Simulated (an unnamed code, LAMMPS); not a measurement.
# Glassy 40SiO2-28Al2O3-16Li2O-16SrO (mol %) (85 atoms) in motion

How do the atoms of glassy 40SiO2-28Al2O3-16Li2O-16SrO (mol %) (85 atoms) move, and what local order do they keep?

Calculated with the unnamed code; Kohn-Sham DFT, PBE, PAW (set soft_2), plane waves.

## 1. The structure

The cell holds 85 atoms: 10 Si, 14 Al, 8 Li, 4 Sr and 49 O. Its edges and angles: a = 10.152 Å, b = 10.152 Å, c = 10.152 Å, α = 90.0°, β = 90.0°, γ = 90.0°. 85 atoms (10 Si, 14 Al, 8 Li, 4 Sr, 49 O) placed at random at 2.93 g/cm³, melted at 4000 K for 10 ps at fixed volume with the Morse and Coulomb pair potential with partial charges (Pedone, Malavasi, Menziani, Cormack and Segre, J. Phys. Chem. B 110, 11780 (2006)). Quenched from 4000 K to 300 K at 6 K/ps and fixed volume, held 5 ps, then minimised at fixed cell.

Limits known from the start: The quench rate of 6 K/ps is orders of magnitude faster than experiment, which tends to freeze in extra defects. The network of bonds at the start is that of the classical potential that made the cell. The Brillouin zone is sampled at Γ only, in a cell whose shortest periodic width is 10 Å.

## 2. The classical run that made the cell

A classical potential makes the cell.

This step: classical MD, Morse and Coulomb pair potential with partial charges (Pedone, Malavasi, Menziani, Cormack and Segre, J. Phys. Chem. B 110, 11780 (2006)) (LAMMPS 22 Jul 2025 - Update 4).

Input file in.lmp:

```
# melt-quench of Si10Al14Li8Sr4O49
units metal
atom_style charge
boundary p p p
region box block 0 10.1517 0 10.1517 0 10.1517
create_box 5 box
mass 1 28.0850   # Si
mass 2 26.9815   # Al
mass 3 6.9400   # Li
mass 4 87.6200   # Sr
mass 5 15.9990   # O
create_atoms 1 random 10 433863 NULL overlap 1.5 maxtry 2000
create_atoms 2 random 14 433870 NULL overlap 1.5 maxtry 2000
create_atoms 3 random 8 433877 NULL overlap 1.5 maxtry 2000
create_atoms 4 random 4 433884 NULL overlap 1.5 maxtry 2000
create_atoms 5 random 49 433891 NULL overlap 1.5 maxtry 2000
pair_style hybrid/overlay pedone 5.5 coul/long 8.0
pair_coeff * * coul/long
pair_coeff 1 5 pedone 0.340554 2.006700 2.100000 1   # Si-O
pair_coeff 2 5 pedone 0.361581 1.900442 2.164818 0.9   # Al-O
pair_coeff 3 5 pedone 0.001114 3.429506 2.681360 1   # Li-O
pair_coeff 4 5 pedone 0.019623 1.886000 3.328330 3   # Sr-O
pair_coeff 5 5 pedone 0.042395 1.379316 3.618701 22   # O-O
set type 1 charge 2.4
set type 2 charge 1.8
set type 3 charge 0.6
set type 4 charge 1.2
set type 5 charge -1.2
kspace_style pppm 1.0e-4
neigh_modify delay 0 every 1 check yes
thermo_style custom step time temp pe press density
thermo_modify norm yes
timestep 0.002
thermo 100
# [... 18 lines left out ...]
thermo 1250
fix md all nvt temp 300 300 0.2
run 2500 post no
unfix md
thermo 100
min_style cg
minimize 0 1e-3 2000 20000
write_dump all custom glass.dump id type xs ys zs modify sort id
```

Run with:

```bash
> lmp -in in.lmp -log none -nocite
```

Numbers of over 12 decimals in the logs are rounded to 6 here.

The log of the run:

```text
LAMMPS (22 Jul 2025 - Update 4)
Created orthogonal box = (0 0 0) to (10.1517 10.1517 10.1517)
Created 10 atoms
Created 14 atoms
Created 8 atoms
Created 4 atoms
Created 49 atoms
PPPM initialization ...
  G vector (1/distance) = 0.37204478
  grid = 10 10 10
  estimated relative force accuracy = 8.6728195e-05
   Step          Time           Temp          PotEng         Press         Density
         0   0              0             -3.8035696      621667.06      2.9340132
        99   0.198          0             -12.95041      -2649.6135      2.9340132
Minimization stats:
[... 37 lines left out ...]
    316250   632.5          355.4494      -13.058322     -14955.134      2.9340132
    316833   633.666        333.64926     -13.055865     -11460.539      2.9340132
   Step          Time           Temp          PotEng         Press         Density
    316833   633.666        333.64926     -13.055865     -11460.539      2.9340132
    316845   633.69         333.64926     -13.095472     -20108.654      2.9340132
Minimization stats:
  Stopping criterion = linesearch alpha is zero
  Energy initial, next-to-last, final =
     -13.0558654731722  -13.0954724522181  -13.0954724522181
  Force two-norm initial, final = 11.697141 0.77063655
  Iterations, force evaluations = 12 59
```

## 3. Dynamics started at 600 K

Without a thermostat the total energy must stay constant, which tests forces and time step. The time step is 1.0 fs.

Input file input.yaml:

```yaml
crystal:
  lattice:
    - [10.1517, 0.0, 0.0]
    - [0.0, 10.1517, 0.0]
    - [0.0, 0.0, 10.1517]
  atoms:
    - { symbol: Si, position: [0.60666, 0.44243, 0.51993] }
    - { symbol: Si, position: [0.16308, 0.00506, 0.88702] }
    - { symbol: Si, position: [0.7958, 0.18236, 0.75896] }
    - { symbol: Si, position: [0.51736, 0.11611, 0.27874] }
    - { symbol: Si, position: [0.5731, 0.64883, 0.31082] }
    - { symbol: Si, position: [0.59902, 0.33502, 0.93028] }
    - { symbol: Si, position: [0.89203, 0.3748, 0.40271] }
    - { symbol: Si, position: [0.05213, 0.85673, 0.34896] }
    - { symbol: Si, position: [0.26827, 0.30692, 0.28812] }
    - { symbol: Si, position: [0.24946, 0.70307, 0.62635] }
    - { symbol: Al, position: [0.99414, 0.85092, 0.65499] }
    - { symbol: Al, position: [0.9398, 0.50138, 0.99375] }
    - { symbol: Al, position: [0.76647, 0.1325, 0.45214] }
    - { symbol: Al, position: [0.05951, 0.09879, 0.1729] }
    - { symbol: Al, position: [0.37004, 0.74805, 0.9086] }
    - { symbol: Al, position: [0.31094, 0.28664, 0.87491] }
    - { symbol: Al, position: [0.21876, 0.52896, 0.09004] }
    - { symbol: Al, position: [0.41928, 0.96212, 0.55096] }
    - { symbol: Al, position: [0.35441, 0.25909, 0.58821] }
    - { symbol: Al, position: [0.82482, 0.26448, 0.13085] }
    - { symbol: Al, position: [0.70717, 0.84701, 0.53416] }
    - { symbol: Al, position: [0.27795, 0.61571, 0.35785] }
    - { symbol: Al, position: [0.63251, 0.62543, 0.99315] }
    - { symbol: Al, position: [0.04314, 0.29749, 0.87076] }
    - { symbol: Li, position: [0.75087, 0.86062, 0.27832] }
    - { symbol: Li, position: [0.57561, 0.72161, 0.72098] }
    - { symbol: Li, position: [0.99021, 0.61334, 0.27657] }
    - { symbol: Li, position: [0.15855, 0.43024, 0.54744] }
    - { symbol: Li, position: [0.59724, 0.35794, 0.24039] }
    - { symbol: Li, position: [0.07052, 0.10021, 0.46713] }
    - { symbol: Li, position: [0.21097, 0.51527, 0.81401] }
    - { symbol: Li, position: [0.434, 0.5045, 0.71828] }
    - { symbol: Sr, position: [0.86363, 0.55723, 0.68588] }
    - { symbol: Sr, position: [0.86196, 0.89047, 0.01888] }
    - { symbol: Sr, position: [0.5371, 0.00607, 0.85142] }
    - { symbol: Sr, position: [0.32674, 0.88534, 0.18193] }
    - { symbol: O, position: [0.30351, 0.83755, 0.57098] }
    - { symbol: O, position: [0.56118, 0.88711, 0.61811] }
    - { symbol: O, position: [0.5669, 0.49947, 0.37191] }
    - { symbol: O, position: [0.06573, 0.94295, 0.78296] }
    - { symbol: O, position: [0.64645, 0.18793, 0.33568] }
    - { symbol: O, position: [0.15394, 0.23739, 0.20788] }
    - { symbol: O, position: [0.73942, 0.14573, 0.62005] }
    - { symbol: O, position: [0.62249, 0.65051, 0.16198] }
    - { symbol: O, position: [0.47098, 0.24612, 0.90027] }
    - { symbol: O, position: [0.54316, 0.75511, 0.91508] }
    - { symbol: O, position: [0.09918, 0.00042, 0.03173] }
    - { symbol: O, position: [0.70734, 0.30869, 0.81682] }
    - { symbol: O, position: [0.02445, 0.90246, 0.49664] }
    - { symbol: O, position: [0.93794, 0.32177, 0.00917] }
    - { symbol: O, position: [0.26836, 0.46904, 0.25599] }
    - { symbol: O, position: [0.28152, 0.58559, 0.52481] }
    - { symbol: O, position: [0.12115, 0.98774, 0.28979] }
    - { symbol: O, position: [0.37054, 0.10046, 0.64171] }
    - { symbol: O, position: [0.80172, 0.5951, 0.95794] }
    - { symbol: O, position: [0.25154, 0.40329, 0.9809] }
    - { symbol: O, position: [0.82881, 0.80208, 0.65015] }
    - { symbol: O, position: [0.93347, 0.8114, 0.25928] }
    - { symbol: O, position: [0.84617, 0.38626, 0.25344] }
    - { symbol: O, position: [0.28892, 0.35666, 0.71883] }
    - { symbol: O, position: [0.50393, 0.33358, 0.5561] }
    - { symbol: O, position: [0.32604, 0.66846, 0.7644] }
    - { symbol: O, position: [0.77494, 0.06849, 0.86337] }
    - { symbol: O, position: [0.75522, 0.97045, 0.43134] }
    - { symbol: O, position: [0.55235, 0.48457, 0.93428] }
    - { symbol: O, position: [0.42341, 0.69633, 0.31573] }
    - { symbol: O, position: [0.29878, 0.91588, 0.9] }
    - { symbol: O, position: [0.09633, 0.70722, 0.66019] }
    - { symbol: O, position: [0.05332, 0.56106, 0.09937] }
    - { symbol: O, position: [0.25377, 0.28483, 0.4455] }
    - { symbol: O, position: [0.00208, 0.47404, 0.44] }
    - { symbol: O, position: [0.15497, 0.73234, 0.33684] }
    - { symbol: O, position: [0.40948, 0.23929, 0.24958] }
    - { symbol: O, position: [0.53214, 0.0256, 0.15399] }
    - { symbol: O, position: [0.30181, 0.67055, 0.04159] }
    - { symbol: O, position: [0.18097, 0.16884, 0.87643] }
    - { symbol: O, position: [0.5996, 0.55368, 0.62998] }
    - { symbol: O, position: [0.66466, 0.72965, 0.40767] }
    - { symbol: O, position: [0.91808, 0.22091, 0.4293] }
    - { symbol: O, position: [0.02942, 0.46923, 0.84251] }
    - { symbol: O, position: [0.66891, 0.30145, 0.06686] }
    - { symbol: O, position: [0.44854, 0.02621, 0.39253] }
    - { symbol: O, position: [0.94483, 0.22947, 0.75315] }
    - { symbol: O, position: [0.76203, 0.40629, 0.49909] }
    - { symbol: O, position: [0.8924, 0.11487, 0.1638] }
kpoints:
  mp_grid: { grid: [1, 1, 1] }
hamiltonian:
  xc: pbe
scf:
  occupations: { method: fixed }
output:
  forces: true
md:
  timestep: 1.0
  n_steps: 334
  ensemble: nve
  temperature: 600
  initial_velocities: maxwell_boltzmann
  seed: 4912
```

Run with:

```bash
> dft run input.yaml --threads 4 --pin off --max-ram 8192MiB --backend cpu --events-out ev --progress --plain --runs-dir out
```

The log of the run:

```text
Warning: md: disabling space-group detection — thermal motion breaks the input geometry's symmetry, so no spatial operation reduces the k-mesh or symmetrises the density; time reversal is kept, so that k and −k are solved as one point where they differ and the mesh holds both, and exact exchange and, on two spinor components, a DFT+U term hold to it where the run has them: [...]
Engine: dft, aarch64-unknown-linux-gnu
Pseudopotentials: kind: paw
Pseudopotential: Si, paw, valence charge 4, recommended cutoff 420 eV (normal), Si.paw
Pseudopotential: Al, paw, valence charge 3, recommended cutoff 420 eV (normal), Al.paw
Pseudopotential: Li, paw, valence charge 3, recommended cutoff 420 eV (normal), Li.paw
Pseudopotential: Sr, paw, valence charge 10, recommended cutoff 420 eV (normal), Sr.paw
Pseudopotential: O, paw, valence charge 6, recommended cutoff 420 eV (normal), O.paw
Functional definition: PBE
  parameter kappa = 0.804
  parameter beta = 0.066725
  exchange = pbe_x(kappa = kappa, mu = beta*pi^2/3)
  correlation = pbe_c(beta = beta)
Crystal: 85 atoms, lattice volume = 1046.204 Å³
Basis set: ecut = 420 eV, 20341 PW (Γ), exchange–correlation on 144×144×144 points (8 copies of the dense FFT grid, shifted against one another)
Bands: 305, of which v1, the nominal top of the filled ones, is band 220 counted from 1 (219 counted from 0)
Symmetry: 1 space group operations
k-points: 1
Non-local potential: Si, projectors of the file, l = 0: 2, l = 1: 2, l = 2: 2
Non-local potential: Al, projectors of the file, l = 0: 2, l = 1: 2, l = 2: 1
Non-local potential: Li, projectors of the file, l = 0: 3, l = 1: 2, l = 2: 1
Non-local potential: Sr, projectors of the file, l = 0: 3, l = 1: 2, l = 2: 2
Non-local potential: O, projectors of the file, l = 0: 2, l = 1: 2, l = 2: 1
PAW form: soft (Blöchl's): semilocal exchange-correlation on the pseudo side does not see the compensation charge
PAW one-centre angular grid: Si, 110 points (default); XC on 64 Gauss nodes
PAW one-centre angular grid: Al, 110 points (default); XC on 64 Gauss nodes
PAW one-centre angular grid: Li, 110 points (default); XC on 64 Gauss nodes
PAW one-centre angular grid: Sr, 110 points (default); XC on 64 Gauss nodes
PAW one-centre angular grid: O, 110 points (default); XC on 64 Gauss nodes
Initial density: superposition of atomic densities (neutral atoms: chi_scale 0, normalization atom), corrected by the library's trained network
Initial wavefunctions: pseudopotential atomic-orbital guess
Functional: x = pbe(κ = 0.804, μ = 0.219515), c = pbe(β = 0.066725)
SCF iter   1: F=—  HF=-57611.669681 eV  |F-HF|=—  |Δ(HF+E_count)|=         —  Δρ=1.97e-3  dr2=6.46e-2  ethr=1.77e-3  ⟨swp⟩=6.0  Hψ=1052  notcnv=0  defer=83
preconditioner: auto → Resta (q_TF=auto, 2.362 Å⁻¹)  ε∞=3.2  [insulator: Δε(μ)=3.519 eV  Ē_g=15.850 eV  n_scr=250 (ndim 8)  ℏωp=23.4 eV  f_vac=0.063  ε∞_Penn≈3.2]
SCF iter   2: F=—  HF=-57611.680681 eV  |F-HF|=—  |Δ(HF+E_count)|=   1.10e-2  Δρ=1.04e-3  dr2=1.60e-2  ethr=1.47e-5  ⟨swp⟩=4.0  Hψ=536  notcnv=0  defer=83
SCF iter   3: F=—  HF=-57611.681900 eV  |F-HF|=—  |Δ(HF+E_count)|=   1.22e-3  Δρ=5.05e-4  dr2=4.18e-3  ethr=3.63e-6  ⟨swp⟩=3.0  Hψ=402  notcnv=0  defer=64
automatic band count: iteration 3 solves 286 bands in place of 305: the levels show a gap, and the empty bands left out lie too high to hold charge; the band table lists the bands solved (type scf.n_extra_bands for more)
SCF iter   4: F=—  HF=-57611.681653 eV  |F-HF|=—  |Δ(HF+E_count)|=   2.46e-4  Δρ=1.63e-4  dr2=2.98e-4  ethr=9.49e-7  ⟨swp⟩=3.0  Hψ=388  notcnv=0  defer=64
SCF iter   5: F=—  HF=-57611.681657 eV  |F-HF|=—  |Δ(HF+E_count)|=   4.05e-6  Δρ=8.71e-5  dr2=7.28e-5  ethr=6.77e-8  ⟨swp⟩=2.0  Hψ=385  notcnv=0  defer=64
SCF iter   6: F=—  HF=-57611.683264 eV  |F-HF|=—  |Δ(HF+E_count)|=   1.61e-3  Δρ=3.34e-5  dr2=1.01e-5  ethr=1.65e-8  ⟨swp⟩=3.0  Hψ=494  notcnv=0  defer=64
[...]
md step     5: t =     5.00 fs  T =   558.4 K  F+E_penalty+E_count = -57611.22824377 eV  E_kin = 6.063176 eV  conserved = -57605.16506757 eV  (4 SCF iters)
md step     7: t =     7.00 fs  T =   517.9 K  F+E_penalty+E_count = -57610.78600765 eV  E_kin = 5.623526 eV  conserved = -57605.16248137 eV  (3 SCF iters)
md step     9: t =     9.00 fs  T =   485.4 K  F+E_penalty+E_count = -57610.43100937 eV  E_kin = 5.269890 eV  conserved = -57605.16111963 eV  (3 SCF iters)
md step    11: t =    11.00 fs  T =   468.6 K  F+E_penalty+E_count = -57610.24964237 eV  E_kin = 5.088458 eV  conserved = -57605.16118442 eV  (4 SCF iters)
md step    13: t =    13.00 fs  T =   467.6 K  F+E_penalty+E_count = -57610.23949129 eV  E_kin = 5.077268 eV  conserved = -57605.16222364 eV  (3 SCF iters)
md step    15: t =    15.00 fs  T =   476.3 K  F+E_penalty+E_count = -57610.33474747 eV  E_kin = 5.171221 eV  conserved = -57605.16352660 eV  (4 SCF iters)
md step    17: t =    17.00 fs  T =   486.7 K  F+E_penalty+E_count = -57610.44934428 eV  E_kin = 5.284806 eV  conserved = -57605.16453813 eV  (3 SCF iters)
md step    19: t =    19.00 fs  T =   492.3 K  F+E_penalty+E_count = -57610.51092800 eV  E_kin = 5.345795 eV  conserved = -57605.16513268 eV  (3 SCF iters)
md step    21: t =    21.00 fs  T =   488.8 K  F+E_penalty+E_count = -57610.47286521 eV  E_kin = 5.307546 eV  conserved = -57605.16531874 eV  (4 SCF iters)
md step    23: t =    23.00 fs  T =   474.4 K  F+E_penalty+E_count = -57610.31645140 eV  E_kin = 5.151430 eV  conserved = -57605.16502172 eV  (4 SCF iters)
md step    25: t =    25.00 fs  T =   450.5 K  F+E_penalty+E_count = -57610.05590024 eV  E_kin = 4.891730 eV  conserved = -57605.16416991 eV  (3 SCF iters)
[...]
md step   327: t =   327.00 fs  T =   507.3 K  F+E_penalty+E_count = -57610.67431312 eV  E_kin = 5.507850 eV  conserved = -57605.16646337 eV  (3 SCF iters)
md step   329: t =   329.00 fs  T =   490.1 K  F+E_penalty+E_count = -57610.48623166 eV  E_kin = 5.320923 eV  conserved = -57605.16530914 eV  (3 SCF iters)
md step   331: t =   331.00 fs  T =   464.3 K  F+E_penalty+E_count = -57610.20495918 eV  E_kin = 5.041629 eV  conserved = -57605.16332994 eV  (4 SCF iters)
md step   333: t =   333.00 fs  T =   441.1 K  F+E_penalty+E_count = -57609.95085736 eV  E_kin = 4.789312 eV  conserved = -57605.16154561 eV  (4 SCF iters)
md step   334: t =   334.00 fs  T =   433.7 K  F+E_penalty+E_count = -57609.86989276 eV  E_kin = 4.708815 eV  conserved = -57605.16107793 eV  (8 SCF iters)
SCF converged after 8 iterations
Free energy (F): -57609.869893 eV
Harris-Foulkes:  -57609.869893 eV  (|F-HF|=9.10e-9)
Internal energy: -57609.869893 eV  (E = F + TS)
E sigma→0 (E₀):  -57609.869893 eV
Fermi energy:    4.763319 eV
--- Per-component energies (eV) ---
  E_band       = -2023.775057
  E_kinetic    = 10685.677542
  E_local      = -25697.833074  (includes V_loc(G=0)·N_el)
  E_nonlocal   = 3273.853980
  E_hartree    = 9080.357984
  E_xc         = -5559.106160
  E_vxc        = -6318.570051  (∫ρ·V_xc dr)
  E_paw        = -30396.560928  (= ΣΔE_a)
  E_vpaw       = -2127.743063  (= ΣTr[D̂ρ^β])
  E_aug_tail   = 0.123719  (compensation charges beyond the density's cutoff)
  E_ewald      = -18996.382954
  E_smearing   = -0.000000  (= −TS)
  E_closure    = 0.000000  (closes the sum)
  Σ components = -57609.869893   (vs F -57609.869893, Δ=0.00e0)
--- Forces (eV/Å), atoms counted from 1 ---
  atom   1  Si     0.17368097    -0.60120509     0.41979045
  atom   2  Si    -1.33894387    -0.19579063    -1.16845528
  atom   3  Si    -0.16357426    -0.42960600    -1.09685721
  atom   4  Si     0.80942160    -2.35706624    -1.12921071
  atom   5  Si     3.80463852    -0.34729129     0.51869146
  atom   6  Si    -1.49149347     0.40110776    -0.91019645
  atom   7  Si     1.31875517    -3.59920146    -0.48445444
  atom   8  Si    -2.39927160     0.51594977    -1.37512424
  atom   9  Si    -0.45670738     1.07416356    -2.62581911
  atom  10  Si     0.59318206    -2.32328382     0.64319992
  atom  11  Al     1.58406904     1.62494160     0.20889830
  atom  12  Al     0.84567714     1.39336684     1.39319713
  atom  13  Al     0.56551116     0.25449653    -0.35526891
  atom  14  Al    -1.07024189    -0.03413038    -0.48215634
[...]
atom  84  O     -2.38129204     1.12349666     2.17721310
  atom  85  O      0.84547693    -0.93391125    -0.09966772
  max |Σ_I F_I| component: 4.94e-5 eV/Å
--- MD trajectory: 334 steps, t = 0.0 → 334.0 fs ---
  final state: T = 433.7 K   F+E_penalty+E_count = -57609.86989276 eV   E_kin = 4.708815 eV
  conserved energy: peak-to-peak 8.225e-3 eV (9.677e-5 eV/atom) over 334.0 fs
```

Run time: 41 min. Hardware: 4 threads of Arm Neoverse N1, shared host; peak memory 1.3 GiB; 2.6 h of CPU time.

The column dr2 measures how far the density is from self-consistency, as an energy; F and HF (Harris–Foulkes) agree once it is small.

The program notes that it switched symmetry off.

The trajectory, sampled:

| time (fs) | T (K) | potential (meV/atom) | conserved (meV/atom) |
| --- | --- | --- | --- |
| 0.0 | 600 | 0.0 | 0.00 |
| 22.0 | 483 | 15.0 | 0.04 |
| 45.0 | 442 | 20.2 | 0.06 |
| 67.0 | 464 | 17.4 | 0.06 |
| 89.0 | 503 | 12.4 | 0.04 |
| 111.0 | 441 | 20.3 | 0.06 |
| 134.0 | 472 | 16.5 | 0.05 |
| 156.0 | 472 | 16.4 | 0.05 |
| 178.0 | 418 | 23.3 | 0.08 |
| 200.0 | 440 | 20.5 | 0.07 |
| 223.0 | 497 | 13.2 | 0.03 |
| 245.0 | 438 | 20.7 | 0.06 |
| 267.0 | 434 | 21.3 | 0.08 |
| 289.0 | 477 | 15.8 | 0.04 |
| 312.0 | 441 | 20.3 | 0.07 |
| 334.0 | 434 | 21.3 | 0.09 |

Mean square displacement from the first frame to the last: Si 0.022 Å², Al 0.021 Å², Li 0.11 Å², Sr 0.039 Å², O 0.037 Å².

Mean square displacement against time lag:

| time lag (fs) | Al (Å²) | Li (Å²) | O (Å²) | Si (Å²) | Sr (Å²) |
| --- | --- | --- | --- | --- | --- |
| 1.0 | 4.3e-5 | 2.1e-4 | 6.9e-5 | 4.2e-5 | 1.1e-5 |
| 7.0 | 0.00199 | 0.00980 | 0.00321 | 0.00195 | 5.2e-4 |
| 14.0 | 0.00702 | 0.0361 | 0.0112 | 0.00648 | 0.00202 |
| 21.0 | 0.0130 | 0.0714 | 0.0207 | 0.0111 | 0.00438 |
| 28.0 | 0.0183 | 0.108 | 0.0294 | 0.0144 | 0.00745 |
| 35.0 | 0.0219 | 0.139 | 0.0372 | 0.0168 | 0.0111 |
| 42.0 | 0.0244 | 0.163 | 0.0446 | 0.0192 | 0.0151 |
| 49.0 | 0.0267 | 0.180 | 0.0514 | 0.0217 | 0.0194 |
| 56.0 | 0.0293 | 0.193 | 0.0572 | 0.0242 | 0.0240 |
| 63.0 | 0.0322 | 0.205 | 0.0618 | 0.0267 | 0.0286 |
| 70.0 | 0.0350 | 0.217 | 0.0660 | 0.0294 | 0.0331 |
| 77.0 | 0.0370 | 0.231 | 0.0703 | 0.0325 | 0.0376 |
| 84.0 | 0.0380 | 0.244 | 0.0744 | 0.0353 | 0.0417 |
| 90.0 | 0.0381 | 0.254 | 0.0775 | 0.0370 | 0.0450 |
| 97.0 | 0.0380 | 0.264 | 0.0804 | 0.0384 | 0.0484 |
| 104.0 | 0.0382 | 0.272 | 0.0829 | 0.0398 | 0.0514 |
| 111.0 | 0.0390 | 0.277 | 0.0854 | 0.0417 | 0.0538 |
| 118.0 | 0.0400 | 0.280 | 0.0877 | 0.0435 | 0.0558 |
| 125.0 | 0.0410 | 0.282 | 0.0896 | 0.0446 | 0.0573 |
| 132.0 | 0.0417 | 0.284 | 0.0906 | 0.0448 | 0.0584 |
| 139.0 | 0.0421 | 0.285 | 0.0908 | 0.0447 | 0.0593 |
| 146.0 | 0.0426 | 0.284 | 0.0907 | 0.0448 | 0.0600 |
| 153.0 | 0.0431 | 0.281 | 0.0905 | 0.0451 | 0.0605 |
| 160.0 | 0.0437 | 0.276 | 0.0900 | 0.0452 | 0.0610 |
| 167.0 | 0.0440 | 0.269 | 0.0891 | 0.0451 | 0.0616 |

Over the second half of 334 fs the temperature averages 459 K with swings of 29 K r.m.s. The conserved energy stays within 0.097 meV/atom, peak to peak. From first frame to last Li has the largest mean square displacement, 0.11 Å² at the end; the farthest move is 0.49 Å. The mean temperature of 459 K lies well off the 600 K of the input: without a thermostat, part of the starting kinetic energy flows into potential energy (about half from a start near a minimum). The count of bonds goes from 154 in the first frame to 155 in the last, by one set of cutoffs: 3 pairs passed out of them and 4 came within. The run spans 0.33 ps, too short for its means to be equilibrium values.

(Part 1 of 3 ends here.)

[Logs are printed without paths, hosts, clocks, repeated set-up lines and the standing remarks that a program may print on its own settings, such as how far it seeks lower states.]

[Hosts, paths, dates, database ids (printed as entryN), source tags and the programs' standing remarks are cut or masked in the printed files.]
